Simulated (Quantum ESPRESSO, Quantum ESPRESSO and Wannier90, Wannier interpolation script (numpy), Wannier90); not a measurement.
# NbRu: anisotropy of the anomalous Hall effect

Aim: see how the Hall vector of NbRu follows the direction of the moments.

Method: PBE, plane waves, spinors with spin–orbit coupling; Wannier interpolation, in Quantum ESPRESSO and Wannier90.

This is a report of a sequence of runs, with most program output left out.

## (1) Starting point

Symmetry: Pm-3m, No. 221, cubic system. Conventional cell: a = 3.184 Å, b = 3.184 Å, c = 3.184 Å, α = 90.00°, β = 90.00°, γ = 90.00°. Nb has 8 Ru at 2.76 Å nearest. Nearest to Ru lie 8 Nb at 2.76 Å. Farther neighbours are not listed.

The cell is taken from the Crystallography Open Database. 

## (2) Self-consistent run, Quantum ESPRESSO

Anomalous and spin Hall currents need spin–orbit coupling here, so the states are spinors from the start. The run fixes the density and the energy scale for the windows of the Wannier step. With the coupling on, the direction of the moments lowers the symmetry and decides which components may be finite.

Starting order: parallel moments, majority spin along (0.00, 0.00, 1.00).

scf.in reads:

```
&control
  calculation = 'scf', prefix = 'w', outdir = './tmp', pseudo_dir = './pseudo'
/
&system
  ibrav = 0, nat = 2, ntyp = 2
  ecutwfc = 71
  occupations = 'smearing', smearing = 'fd', degauss = 0.003675
  nbnd = 55
  noncolin = .true., lspinorb = .true.
  starting_magnetization(1) = 0.115, angle1(1) = 0.0000, angle2(1) = 0.0000
  starting_magnetization(2) = 0.141, angle1(2) = 0.0000, angle2(2) = 0.0000
/
&electrons
  conv_thr = 1e-09, mixing_beta = 0.4, mixing_mode = 'plain', electron_maxstep = 100
/
CELL_PARAMETERS angstrom
 3.18400000 0.00000000 0.00000000
 0.00000000 3.18400000 0.00000000
 0.00000000 0.00000000 3.18400000
ATOMIC_SPECIES
 Nb 1.0 Nb.upf
 Ru 1.0 Ru.upf
ATOMIC_POSITIONS crystal
 Nb 0.00000000 0.00000000 0.00000000
 Ru 0.50000000 0.50000000 0.50000000
K_POINTS automatic
 7 7 7 0 0 0
```

Launch:

```sh
> OMP_NUM_THREADS=1 mpirun -n 4 pw.x -nk 4 -in scf.in > scf.out
```

Elapsed: 59 s, on 4 MPI ranks of Arm Neoverse V2, shared host; 3.9 min of CPU time.

Read from the output:

```yaml
fermi_energy: 20.70 eV
magnetization: 0, 0, 0 μB
absolute_magnetization: 0 μB
```

The moments are lost.

## (3) States on the Wannier mesh

This interface needs every point of a uniform mesh, without symmetry, and many empty states for the outer window.

nscf.in reads:

```
&control
  calculation = 'nscf', prefix = 'w', outdir = './tmp', pseudo_dir = './pseudo', verbosity = 'low'
/
&system
  ibrav = 0, nat = 2, ntyp = 2
  ecutwfc = 71
  occupations = 'smearing', smearing = 'fd', degauss = 0.003675
  nbnd = 90
  noncolin = .true., lspinorb = .true.
  starting_magnetization(1) = 0.115, angle1(1) = 0.0000, angle2(1) = 0.0000
  starting_magnetization(2) = 0.141, angle1(2) = 0.0000, angle2(2) = 0.0000
  nosym = .true., noinv = .true.
/
&electrons
  conv_thr = 1e-09, mixing_beta = 0.4, mixing_mode = 'plain', electron_maxstep = 100, diago_full_acc = .true.
/
CELL_PARAMETERS angstrom
 3.18400000 0.00000000 0.00000000
 0.00000000 3.18400000 0.00000000
 0.00000000 0.00000000 3.18400000
ATOMIC_SPECIES
 Nb 1.0 Nb.upf
 Ru 1.0 Ru.upf
ATOMIC_POSITIONS crystal
 Nb 0.00000000 0.00000000 0.00000000
 Ru 0.50000000 0.50000000 0.50000000
K_POINTS crystal
64
 0.0000000000 0.0000000000 0.0000000000 0.01562500
 0.0000000000 0.0000000000 0.2500000000 0.01562500
 0.0000000000 0.0000000000 0.5000000000 0.01562500
 ... (the rest of the uniform mesh)
```

Launch:

```sh
> OMP_NUM_THREADS=1 mpirun -n 4 pw.x -nk 4 -in nscf.in > nscf.out
```

It took 95 s on 4 MPI ranks; 6.3 min of CPU time.

## (4) Overlaps, projections and spin matrices

Overlaps between neighbouring points give spreads and the position operator; the spin matrices serve the spin current.

pw2wan.in reads:

```
&inputpp
  outdir = './tmp', prefix = 'w', seedname = 'w'
  write_mmn = .true., write_amn = .true., write_spn = .true., spn_formatted = .true.
/
```

Launch:

```sh
> OMP_NUM_THREADS=1 mpirun -n 4 pw2wannier90.x -in pw2wan.in > pw2wannier90.out
```

Wall time 19 s (4 MPI ranks); 74 s of CPU time.

## (5) Wannier90

Wannier90 first disentangles the subspace, then fixes the gauge.

w.win reads:

```
num_wann = 36
num_bands = 74
exclude_bands = 1-16
dis_win_max = 60.45
dis_froz_max = 23.7
dis_num_iter = 200
dis_conv_tol = 1e-7
dis_mix_ratio = 0.8
num_iter = 200
conv_tol = 1e-6
conv_window = 4
num_print_cycles = 50
guiding_centres = true
spinors = true
spn_formatted = true
write_u_matrices = true
begin projections
f=0.000000,0.000000,0.000000:s;p;d
f=0.500000,0.500000,0.500000:s;p;d
end projections
begin unit_cell_cart
ang
 3.18400000 0.00000000 0.00000000
 0.00000000 3.18400000 0.00000000
 0.00000000 0.00000000 3.18400000
end unit_cell_cart
begin atoms_frac
Nb 0.00000000 0.00000000 0.00000000
Ru 0.50000000 0.50000000 0.50000000
end atoms_frac
mp_grid = 4 4 4
begin kpoints
 0.0000000000 0.0000000000 0.0000000000
 0.0000000000 0.0000000000 0.2500000000
 0.0000000000 0.0000000000 0.5000000000
 ... (the rest of the uniform mesh)
end kpoints
```

Launch:

```sh
> OMP_NUM_THREADS=1 mpirun -n 4 wannier90.x w > wannier90.out
```

Numbers from this step:

```yaml
gauge_invariant_spread: 31.56 Å²
diagonal_spread: 0.002241 Å²
off_diagonal_spread: 6.039 Å²
total_spread: 37.60 Å²
```

## (6) Interpolation on dense meshes

Now the model is summed over the zone. Several meshes show the convergence; the finer ones use the symmetry of the state to skip equivalent points.

A script takes Wannier90's subspace and gauge as they are, with no iterations of its own, and reads the exact spin matrices. Pairs of states closer than 0.02 eV are damped in the spin and orbital sums (the key broadening serves the optics alone). Meshes are rounded to multiples of the Wannier mesh, and the results are averaged over the point group, which imposes its zeros and equalities. Vectors are given as (σ_yz, σ_zx, σ_xy). The axis is that of the majority spin, which the programs print as a positive magnetization (up less down electrons); the magnetic moment of electrons points against their spin, so papers that count along it give the other sign.

berry.in reads:

```
seed = w
model = wannier90
reduce_mesh = true
fermi_energy = 20.69617
temperature = 200
threads = 4
electrons = 13
meshes = 32 32 32  64 64 64  100 100 100
outer_window = 12.99 60.45
frozen_window = 12.99 23.7
broadening = 0.1
```

Launch:

```sh
> python berry.py berry.in
```

It took 57 s on 4 threads; peak memory 0.48 GiB.

The model could not be held against a path, so its sums are not taken as properties.

Read from the output:

```
least singular value of the projections : 0.05742
```

## (7) SCF on spinors, Quantum ESPRESSO

The moments are set along another axis, and the chain is run anew.

Starting order: parallel moments, majority spin along (0.58, 0.58, 0.58).

Changes to scf.in since step 2:

```diff
@@ -9,4 +9,4 @@
   noncolin = .true., lspinorb = .true.
-  starting_magnetization(1) = 0.115, angle1(1) = 0.0000, angle2(1) = 0.0000
-  starting_magnetization(2) = 0.141, angle1(2) = 0.0000, angle2(2) = 0.0000
+  starting_magnetization(1) = 0.115, angle1(1) = 54.7356, angle2(1) = 45.0000
+  starting_magnetization(2) = 0.141, angle1(2) = 54.7356, angle2(2) = 45.0000
 /
```

Launch:

```sh
> OMP_NUM_THREADS=1 mpirun -n 4 pw.x -nk 4 -in scf.in > scf.out
```

The job ended after 64 s (4 MPI ranks).

Numbers from this step:

| Quantity | Value |
| --- | --- |
| Fermi energy | 20.70 eV |
| magnetization | 0, 0, 0 μB |
| absolute magnetization | 0 μB |

The moments are lost.

## (8) Subspace and localisation

Wannier90 is run for this member, with up to 200 localisation steps.

w.win is that of step 5.

Launch:

```sh
> OMP_NUM_THREADS=1 mpirun -n 4 wannier90.x w > wannier90.out
```

This step gave:

```
gauge-invariant spread : 31.56 Å²
diagonal spread        : 0.002241 Å²
off-diagonal spread    : 6.039 Å²
total spread           : 37.60 Å²
```

## (9) Interpolation on dense meshes

The same sums are made on Wannier90's model.

berry.in is that of step 6.

Launch:

```sh
> python berry.py berry.in
```

Run time: 57 s. Hardware: 4 threads; peak memory 0.46 GiB.

The model could not be held against a path, so its sums are not taken as properties.

Numbers from this step:

| Quantity | Value |
| --- | --- |
| least singular value of the projections | 0.05742 |

## (10) Summary of results

- comparison: none obtained

**Reading.** Fewer than two runs gave values that stand (spin along (0.00, 0.00, 1.00): the model could not be checked on a path and spin along (0.58, 0.58, 0.58): the model could not be checked on a path), so the series gives no comparison.

[Logs and program files are shortened in this print: banners, set-up blocks, solver, clock and traceback lines can be left out without a mark of their own.]

[Logs are printed without paths, hosts, clocks, repeated set-up lines and the standing remarks that a program may print on its own settings, such as how far it seeks lower states.]

[Hosts, paths, dates, database ids (printed as entryN), source tags and the programs' standing remarks are cut or masked in the printed files.]

[Where a cell is said to come from a database of computed structures, the database is the Materials Project.]

[Lattice constants of own cells that a recipe calls measured were typed without a cited source.]

[This study's Quantum ESPRESSO runs used version 7.5.]
